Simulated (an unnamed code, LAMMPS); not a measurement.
# How settings change the result for Na+ FSI- in dimethoxyethane and ethylene carbonate and a fluorinated ether (TTE) at 350 K (144 atoms)

Aim: see how far forces, energy, pressure and gap of Na+ FSI- in dimethoxyethane and ethylene carbonate and a fluorinated ether (TTE) at 350 K (144 atoms) move when the settings change, and what each change costs. A setting counts as converged where the r.m.s. difference of forces stays under 1 % of the r.m.s. force.

Program: the unnamed code. Level of theory: Kohn-Sham DFT, PBE+D4, PAW (set soft_2), plane waves. Results are calculated unless marked as measured.

## Step 1: The starting structure

The cell holds 144 atoms: 36 F, 34 C, 22 O, 44 H, 2 N, 4 S and 2 Na. Cell: a = 12.405 Å, b = 12.405 Å, c = 12.405 Å, α = 90.0°, β = 90.0°, γ = 90.0°. 2 dimethoxyethane, 2 ethylene carbonate, 4 a fluorinated ether (TTE), 2 Na+, 2 FSI- placed at random, at 1.47 g/cm³; overlaps pushed apart, then 10 ps at 550 K with Joung-Cheatham ions (J. Phys. Chem. B 112, 9020 (2008)); MMFF94 bonds, angles, torsions, charges and radii (Halgren, J. Comput. Chem. 17, 490 (1996)) in harmonic and 12-6 forms; charges of ions scaled by 0.8. Snapshot after 30 ps at 350 K and fixed volume.

What the set-up can't give: The network of contacts between molecules at the start is that of the classical potential that made the cell, and needn't be the one that DFT or experiment would give. The density was typed from a rule of thumb and may lie off the real one at this temperature. Sampling is at Γ alone, for a cell whose shortest periodic width is 12 Å.

## Step 2: Making the structure

A classical potential supplies the starting structure, since it reaches far longer times than DFT.

This step: classical MD, Joung-Cheatham ions (J. Phys. Chem. B 112, 9020 (2008)); MMFF94 bonds, angles, torsions, charges and radii (Halgren, J. Comput. Chem. 17, 490 (1996)) in harmonic and 12-6 forms; charges of ions scaled by 0.8 (LAMMPS 22 Jul 2025 - Update 4).

Input file in.lmp:

```
# Na+ FSI- in dimethoxyethane and ethylene carbonate and a fluorinated ether (TTE)
units real
atom_style full
boundary p p p
bond_style harmonic
angle_style harmonic
dihedral_style opls
improper_style harmonic
special_bonds lj 0 0 0.5 coul 0 0 0.75
read_data data.lmp
neigh_modify delay 0 every 1 check yes one 4000
comm_modify cutoff 12.0
timestep 0.5
thermo_style custom step time temp pe press density
thermo_modify norm yes
# push overlapping molecules apart
pair_style soft 2.6
pair_coeff * * 0.0
variable a equal ramp(1,60)
fix ad all adapt 1 pair soft a * * v_a
velocity all create 550 650780 mom yes dist gaussian
fix lim all nve/limit 0.03
fix lan all langevin 550 550 50 650781 zero yes
thermo 1000
run 3000 post no
unfix ad
pair_style lj/cut/coul/long 9.0
pair_modify mix arithmetic tail yes
pair_coeff 1 1 0.0801 2.5590   # F
pair_coeff 2 2 0.0678 3.3680   # C
pair_coeff 3 3 0.0763 3.0430   # O
pair_coeff 4 4 0.0216 2.5400   # H
pair_coeff 5 5 0.0763 2.9870   # O
pair_coeff 6 6 0.0678 3.4070   # C
# [... 22 lines left out ...]
compute msd all msd com yes
thermo 7500
fix md all nvt temp 350 350 100
run 30000 post no
print "== T350: mean square displacement over the hold $(c_msd[4]:%.2f) A^2"
unfix md
uncompute msd
write_dump all custom T350.dump id type xs ys zs modify sort id
```

Launch:

```sh
$ lmp -in in.lmp -log none -nocite
```

Numbers of over 12 decimals in the logs are rounded to 6 here.

Log:

```text
LAMMPS (22 Jul 2025 - Update 4)
Reading data file ...
  orthogonal box = (0 0 0) to (12.40461 12.40461 12.40461)
  144 atoms
  orthogonal box = (0 0 0) to (12.40461 12.40461 12.40461)
  134 bonds
  236 angles
  224 dihedrals
  2 impropers
   Step          Time           Temp          PotEng         Press         Density
         0   0              550            0.66562221    -1485.5315      1.4709994
      1000   500            586.8574       1.9070578      13820.324      1.4709994
      2000   1000           533.34591      1.9055999      11514.382      1.4709994
      3000   1500           497.01189      1.7460796      10118.981      1.4709994
[... 29 lines left out ...]
   Step          Time           Temp          PotEng         Press         Density
[... 4 lines left out ...]
   Step          Time           Temp          PotEng         Press         Density
[... 2 lines left out ...]
     30000   29000          347.12596      1.4821246     -3303.3554      1.4709994
     37500   36500          348.21581      1.399216       5405.0682      1.4709994
     45000   44000          328.29316      1.4698139      4504.7257      1.4709994
     47000   46000          327.2354       1.1665052      3696.726       1.4709994
== T350: mean square displacement over the hold 21.43 A^2
```

The input also reads data.lmp (atoms, bonds and types; not printed here).

## Step 3: Plane-wave single point

The first run fixes the reference, at a cutoff of 420 eV.

Input file input.yaml:

```yaml
crystal:
  lattice:
    - [12.40461, 0.0, 0.0]
    - [0.0, 12.40461, 0.0]
    - [0.0, 0.0, 12.40461]
  atoms:
    - { symbol: F, position: [0.24128, 0.77501, 0.62603] }
    - { symbol: C, position: [0.29906, 0.79422, 0.71649] }
    - { symbol: F, position: [0.39914, 0.7435, 0.69724] }
    - { symbol: C, position: [0.23811, 0.75459, 0.81344] }
    - { symbol: F, position: [0.29864, 0.76545, 0.90509] }
    - { symbol: F, position: [0.21764, 0.64633, 0.8117] }
    - { symbol: O, position: [0.13362, 0.80875, 0.82216] }
    - { symbol: C, position: [0.10204, 0.79664, 0.9327] }
    - { symbol: C, position: [0.98894, 0.83366, 0.93801] }
    - { symbol: F, position: [0.92464, 0.74879, 0.90107] }
    - { symbol: F, position: [0.97732, 0.91333, 0.86393] }
    - { symbol: C, position: [0.96281, 0.87344, 0.04913] }
    - { symbol: F, position: [0.854, 0.88533, 0.06472] }
    - { symbol: F, position: [0.00335, 0.80655, 0.1214] }
    - { symbol: H, position: [0.3062, 0.88291, 0.71726] }
    - { symbol: H, position: [0.10912, 0.71516, 0.96117] }
    - { symbol: H, position: [0.14989, 0.85588, 0.97893] }
    - { symbol: H, position: [0.00116, 0.94696, 0.0716] }
    - { symbol: F, position: [0.6366, 0.63895, 0.4298] }
    - { symbol: C, position: [0.53754, 0.61539, 0.46716] }
    - { symbol: F, position: [0.55105, 0.52438, 0.5264] }
    - { symbol: C, position: [0.44605, 0.59803, 0.37504] }
    - { symbol: F, position: [0.40911, 0.68789, 0.32887] }
    - { symbol: F, position: [0.35842, 0.55333, 0.42519] }
    - { symbol: O, position: [0.47776, 0.53264, 0.28786] }
    - { symbol: C, position: [0.38242, 0.50285, 0.23088] }
    - { symbol: C, position: [0.40638, 0.4724, 0.11756] }
    - { symbol: F, position: [0.46604, 0.38381, 0.12802] }
    - { symbol: F, position: [0.47006, 0.55058, 0.07005] }
    - { symbol: C, position: [0.30303, 0.45802, 0.05234] }
    - { symbol: F, position: [0.32425, 0.43186, 0.94691] }
    - { symbol: F, position: [0.24322, 0.37278, 0.08577] }
    [... 106 atom lines left out ...]
    - { symbol: S, position: [0.38397, 0.12986, 0.94696] }
    - { symbol: O, position: [0.41476, 0.03002, 0.89622] }
    - { symbol: O, position: [0.41714, 0.22948, 0.88966] }
    - { symbol: F, position: [0.46264, 0.12975, 0.0512] }
    - { symbol: Na, position: [0.02871, 0.9985, 0.72452] }
    - { symbol: Na, position: [0.31282, 0.37216, 0.79108] }
kpoints:
  mp_grid: { grid: [1, 1, 1] }
hamiltonian:
  xc: pbe
  dispersion: d4
scf:
  occupations: { method: fixed }
output:
  forces: true
  stress: true
  populations: intrinsic
  dos:
    method: { smearing: { sigma: 0.15 } }
    de: 0.1
    projected: { site_lists: { C: [C], F: [F], H: [H], "N": ["N"], Na: [Na] } }
  eigenvalues: true
  write_density: true
  write_potential: true
  volumetric_format: npy
```

Launch:

```sh
$ dft run input.yaml --threads 8 --pin off --max-ram 15872MiB --backend cpu --events-out ev --progress --plain --runs-dir out
```

Log:

```text
Engine: dft, aarch64-unknown-linux-gnu
Pseudopotentials: kind: paw
Pseudopotential: F, paw, valence charge 7, recommended cutoff 420 eV (normal), F.paw
Pseudopotential: C, paw, valence charge 4, recommended cutoff 420 eV (normal), C.paw
Pseudopotential: O, paw, valence charge 6, recommended cutoff 420 eV (normal), O.paw
Pseudopotential: H, paw, valence charge 1, recommended cutoff 420 eV (normal), H.paw
Pseudopotential: N, paw, valence charge 5, recommended cutoff 420 eV (normal), N.paw
Pseudopotential: S, paw, valence charge 6, recommended cutoff 420 eV (normal), S.paw
Pseudopotential: Na, paw, valence charge 9, recommended cutoff 420 eV (normal), Na.paw
[... 5 lines on functional and potentials left out ...]
Crystal: 144 atoms, lattice volume = 1908.751 Å³
Basis set: ecut = 420 eV, 37385 PW (Γ), exchange–correlation on 180×180×180 points (8 copies of the dense FFT grid, shifted against one another)
Bands: 452, of which v1, the nominal top of the filled ones, is band 308 counted from 1 (307 counted from 0)
Symmetry: 1 space group operations
Space group: P1 (ITA 1), of the structure as read, at distance tolerance 1.2e-4 Å
k-points: 1
[... 15 lines on functional and potentials left out ...]
Initial density: superposition of atomic densities (neutral atoms: chi_scale 0, normalization atom), corrected by the library's trained network
Initial wavefunctions: pseudopotential atomic-orbital guess
Functional: x = pbe(κ = 0.804, μ = 0.219515), c = pbe(β = 0.066725)
SCF iter   1: F=—  HF=-58136.830605 eV  |F-HF|=—  |Δ(HF+E_count)|=         —  Δρ=5.87e-3  dr2=9.04e-1  ethr=1.77e-3  ⟨swp⟩=4.0  Hψ=1702  notcnv=0  defer=139
preconditioner: auto → Resta (q_TF=auto, 2.260 Å⁻¹)  ε∞=2.4  [insulator: Δε(μ)=4.678 eV  Ē_g=17.307 eV  n_scr=364 (ndim 8)  ℏωp=20.5 eV  f_vac=0.359  ε∞_Penn≈2.4]
SCF iter   2: F=—  HF=-58136.565330 eV  |F-HF|=—  |Δ(HF+E_count)|=   2.65e-1  Δρ=2.97e-3  dr2=2.25e-1  ethr=1.47e-4  ⟨swp⟩=3.0  Hψ=779  notcnv=0  defer=142
SCF iter   3: F=—  HF=-58136.514402 eV  |F-HF|=—  |Δ(HF+E_count)|=   5.09e-2  Δρ=1.55e-3  dr2=7.09e-2  ethr=3.65e-5  ⟨swp⟩=3.0  Hψ=573  notcnv=0  defer=142
SCF iter   4: F=—  HF=-58136.491652 eV  |F-HF|=—  |Δ(HF+E_count)|=   2.27e-2  Δρ=5.86e-4  dr2=9.21e-3  ethr=1.15e-5  ⟨swp⟩=3.0  Hψ=775  notcnv=0  defer=142
SCF iter   5: F=—  HF=-58136.489420 eV  |F-HF|=—  |Δ(HF+E_count)|=   2.23e-3  Δρ=3.94e-4  dr2=2.72e-3  ethr=1.50e-6  ⟨swp⟩=3.0  Hψ=586  notcnv=0  defer=142
SCF iter   6: F=—  HF=-58136.488891 eV  |F-HF|=—  |Δ(HF+E_count)|=   5.29e-4  Δρ=1.29e-4  dr2=3.01e-4  ethr=4.42e-7  ⟨swp⟩=3.0  Hψ=586  notcnv=0  defer=142
SCF iter   7: F=—  HF=-58136.488864 eV  |F-HF|=—  |Δ(HF+E_count)|=   2.65e-5  Δρ=3.94e-5  dr2=3.09e-5  ethr=4.89e-8  ⟨swp⟩=2.0  Hψ=571  notcnv=0  defer=141
SCF iter   8: F=—  HF=-58136.493366 eV  |F-HF|=—  |Δ(HF+E_count)|=   4.50e-3  Δρ=2.13e-5  dr2=7.92e-6  ethr=5.02e-9  ⟨swp⟩=2.0  Hψ=751  notcnv=0  defer=139
SCF iter   9: F=—  HF=-58136.493366 eV  |F-HF|=—  |Δ(HF+E_count)|=   3.50e-7  Δρ=6.65e-6  dr2=9.34e-7  ethr=1.29e-9  ⟨swp⟩=2.0  Hψ=582  notcnv=0  defer=139
SCF iter  10: F=—  HF=-58136.493366 eV  |F-HF|=—  |Δ(HF+E_count)|=   1.27e-7  Δρ=3.51e-6  dr2=2.33e-7  ethr=1.52e-10  ⟨swp⟩=2.0  Hψ=582  notcnv=0  defer=139
SCF iter  11: F=-58136.493366 eV  HF=-58136.493366 eV  |F-HF|=7.88e-9  |Δ(HF+E_count)|=   1.78e-8  Δρ=1.16e-6  dr2=2.92e-8  ethr=1.62e-11  ⟨swp⟩=22.0  Hψ=3970  notcnv=0
WARN: dispersion: an atom stands within reach of a switch of its C6 between two reference coordination numbers of its element: through that C6 alone, e_disp changes by 0.025 eV or more while the distances to its neighbours run over a stretch of 0.05 Å that contains this geometry (sites counted from 0 in the run's list of atoms or, [...]
SCF 1 converged in 11 iterations: F = -58136.493366 eV  dr2 = 2.92e-8
  greatest PAW one-centre occupation: 0.999 electrons in one spin orbital (limit 2), on the Na atom at site 142 (counted from 0), in its partial waves of l = 0
WARN: The output density's exchange-correlation potential varies sharply where the density is thin. Do not read a vacuum level from v_tot or v_xc, or from such a field of the output density. On a cell that repeats whose density bears no net charge and no dipole along the vacuum's axis use v_es (v_loc + v_h of the components); [...]
SCF converged after 11 iterations
Free energy (F): -58136.493366 eV
Harris-Foulkes:  -58136.493366 eV  (|F-HF|=7.88e-9)
Internal energy: -58136.493366 eV  (E = F + TS)
E sigma→0 (E₀):  -58136.493366 eV
Fermi energy:    -0.090198 eV
--- Per-component energies (eV) ---
  E_band       = -6397.727879
  E_kinetic    = 15952.247615
  E_local      = -75505.914633  (includes V_loc(G=0)·N_el)
  E_nonlocal   = 5114.825313
  E_hartree    = 30228.246614
  E_xc         = -7081.957673
  E_vxc        = -8851.477192  (∫ρ·V_xc dr)
  E_paw        = -17280.247545  (= ΣΔE_a)
  E_vpaw       = -3563.964523  (= ΣTr[D̂ρ^β])
  E_aug_tail   = 0.067251  (compensation charges beyond the density's cutoff)
  E_ewald      = -9556.321792
  E_disp       = -7.438517  (pairwise vdW)
  E_smearing   = -0.000000  (= −TS)
  E_closure    = -0.000000  (closes the sum)
  Σ components = -58136.493366   (vs F -58136.493366, Δ=0.00e0)
--- Forces (eV/Å), atoms counted from 1 ---
  atom   1  F     -0.88720159    -0.57198065    -0.15264706
  atom   2  C      1.05565624     0.72786389    -1.86977081
  atom   3  F     -1.32284937     0.54159367     1.09784472
  atom   4  C     -1.61940294    -0.74155259     1.57078701
  atom   5  F      0.09925771     0.70150487    -0.51753792
  atom   6  F      0.06355105    -0.17532992    -0.68120865
  atom   7  O      2.88550685    -1.42658209    -0.24066375
  atom   8  C      0.79416323     1.54294637    -0.05792369
  atom   9  C     -0.31336923    -1.34870840    -1.27847522
  atom  10  F     -0.22776494     0.68304596     0.97947538
  atom  11  F     -1.09010285     0.59420764     0.33345391
  atom  12  C     -1.38234278     0.95002965     0.46895907
  atom  13  F      0.09926592    -0.63387379    -0.05534522
  atom  14  F      0.26571093    -2.16564991     1.27069216
[...]
atom 143  Na     0.26843087     0.67887364    -0.39399717
  atom 144  Na     0.63187164     1.06924280    -1.18034173
  max |Σ_I F_I| component: 8.08e-5 eV/Å
--- Stress (GPa, compression-positive) ---
        2.085968      -0.498389      -0.927721
       -0.498389       1.636833       0.390602
       -0.927721       0.390602       3.456131
  P = ⅓ Tr σ = 2.3930 GPa (23.930 kbar)
--- Band table (eV) ---
  k-point 0: bands = ["-50.2819", "-50.0713", "-27.4811", "-27.4476", [... 436 levels ...], "10.3340", "10.3420", "10.3735", "10.3918", "10.4315", "10.4461", "10.5050", "10.5491", "10.5781", "10.5967", "10.6467", "10.6823"]
--- intrinsic populations: 144 sites ---
  site symbol       q [e]
     0      F      7.2787
     1      C      3.6115
     2      F      7.2885
[...]
143     Na      8.2192
  spilling = -0.000000 (of n_electrons = 616.000000)
```

Run time: 26 s. Hardware: 8 threads of Arm Neoverse V1, shared host; peak memory 2.8 GiB.

Reading the cycles: dr2 is the Hartree energy of the density residual (eV), the measure of convergence; HF is the Harris–Foulkes estimate of the energy, which meets the free energy F at convergence.

The program notes that the dispersion model switches parameters near this geometry and the exchange-correlation potential is rough where the density is thin.

The run gave:

```yaml
free_energy: -58136.4934 eV
free_energy_per_atom: -403.7256 eV/atom
scf_cycles: 11
pressure: 2.393 GPa
r_m_s_force_component: 0.8909 eV/Å
longest_force: 4.483 eV/Å
fermi_energy: -0.0902 eV
spacing_of_highest_filled_and_lowest_empty_level: 4.276 eV
```

The r.m.s. force component of 0.89 eV/Å and the pressure of 2.4 GPa set the scale for the differences below.

## Step 4: Support functions medium

With localised support functions most steps grow linearly with size, though the diagonalisation grows faster unless the density matrix is cut; this run measures error and cost at this size. Besides, the program derives a nominal cutoff of 631 eV for this run, against the reference's 420.

This step: Kohn-Sham DFT, PBE+D4, PAW (set soft_2), localised support functions (medium) (unnamed code).

input.yaml, the sections that differ from step 3:

```yaml
scf:
  occupations: { method: fixed }
  eigensolver: { kind: { support_functions: { accuracy: medium } } }
  max_iter: 150
output:
  forces: true
  stress: true
  populations: true
  dos:
    method: { smearing: { sigma: 0.1 } }
    de: 0.1
    projected: { site_lists: { C: [C], F: [F], H: [H], "N": ["N"], Na: [Na] } }
  eigenvalues: true
# crystal, kpoints, hamiltonian: as in step 3
```

Log:

```text
Warning: scf.eigensolver.kind.support_functions: disabling space-group detection — the functions' gradient is summed over unrotated k-points, so no spatial operation reduces the k-mesh or symmetrises the density; time reversal is kept, so that k and −k are solved as one point where they differ and the mesh holds both, and exact exchange and, on two spinor components, a DFT+U term hold to it where the run has them: [...]
Warning: basis.ecutwfc = 631 eV, auto-derived: no grid that the accuracy of the support functions lays serves the files at the lower one that their records recommend; a deck with other species or settings can derive another value
settings of this run that can trade accuracy for cost: scf.eigensolver.kind.support_functions [...]
[...]
Crystal: 144 atoms, lattice volume = 1908.751 Å³
Basis set: ecut = 631 eV, 68699 PW (Γ), exchange–correlation on 216×216×216 points (8 copies of the dense FFT grid, shifted against one another)
Bands: 370, of which v1, the nominal top of the filled ones, is band 308 counted from 1 (307 counted from 0)
Symmetry: 1 space group operations
k-points: 1
[...]
SCF iter   1: F=—  HF=-58232.492654 eV  |F-HF|=—  |Δ(HF+E_count)|=         —  Δρ=1.63e-1  dr2=1.00e3  ethr=1.00e-1
[...]
SCF iter  17: F=—  HF=-58137.277002 eV  |F-HF|=—  |Δ(HF+E_count)|=   1.80e-3  Δρ=9.44e-6  dr2=4.01e-6  ethr=1.73e-9  κ⁻¹=1.1e-4(r=7)
SCF iter  18: F=-58137.279915 eV  HF=-58137.279916 eV  |F-HF|=7.46e-7  |Δ(HF+E_count)|=   2.91e-3  Δρ=7.13e-6  dr2=1.35e-6  ethr=6.51e-10
[...]
SCF 1 converged in 18 iterations: F = -58137.308510 eV  dr2 = 1.35e-6
[...]
output.dos: on the support functions the solved levels are converged up to 6.732 eV from the Fermi level, so that the curves end at 6.107 eV, below the run's highest bands: a larger scf.n_extra_bands or scf.max_iter (beside forces or a stress its default or more) can extend them
SCF converged after 18 iterations
Stability not checked: this state was not tested for a lower state beside it, because the mixer in use, unlike msr1, does not test its closes by its own steps (another_mixer; see scf.mixing.algorithm and scf.lower_state_search)
Free energy (F): -58137.308510 eV
[...]
Internal energy: -58137.308510 eV  (E = F + TS)
E sigma→0 (E₀):  -58137.308510 eV
Fermi energy:    -0.090525 eV
[...]
Σ components = -58137.308510   (vs F -58137.308510, Δ=0.00e0)
--- Forces (eV/Å), atoms counted from 1 ---
  atom   1  F     -0.87971937    -0.56905038    -0.14593190
  atom   2  C      1.05946514     0.73513889    -1.87895739
  atom   3  F     -1.32919529     0.54557207     1.09761927
  atom   4  C     -1.61911167    -0.74902322     1.57816340
[...]
atom 144  Na     0.63201794     1.06911674    -1.18068708
  max |Σ_I F_I| component: 3.29e-3 eV/Å
--- Stress (GPa, compression-positive) ---
        2.064519      -0.497093      -0.928239
       -0.497089       1.609352       0.388787
       -0.928240       0.388787       3.440580
  P = ⅓ Tr σ = 2.3715 GPa (23.715 kbar)
--- Band table (eV) ---
[...]
--- Löwdin populations: 144 sites ---
  site symbol       q [e]
     0      F      7.2344
     1      C      3.5288
     2      F      7.2501
[...]
143     Na      8.2183
  spilling = 0.012339 (of n_electrons = 616.000000)
[...]
```

Wall time 2.4 min (8 threads); peak memory 4.6 GiB.

The program notes that the band table was not solved further than the SCF left it and it switched symmetry off.

Keys that differ from the reference: support_functions.accuracy = "medium" and scf.max_iter = 150.

Forces differ from the reference by 5.5 meV/Å r.m.s., 0.62 % of their size, within a tolerance of 1 %; the energy by -5.7 meV/atom and the pressure by -0.021 GPa. It took 2.4 min and 18 cycles; the reference's time can't be set against it, since the two runs asked for unlike analyses.

(Continued in part 2 of 5.)

[Logs are printed without paths, hosts, clocks, repeated set-up lines and the standing remarks that a program may print on its own settings, such as how far it seeks lower states.]

[Hosts, paths, dates, database ids (printed as entryN), source tags and the programs' standing remarks are cut or masked in the printed files.]

[The MMFF94 radii named for the starting cell were scaled by 0.96; in molecules described by MMFF94, hydrogen bound to N, O or S took a small fixed 12-6 site in their place.]
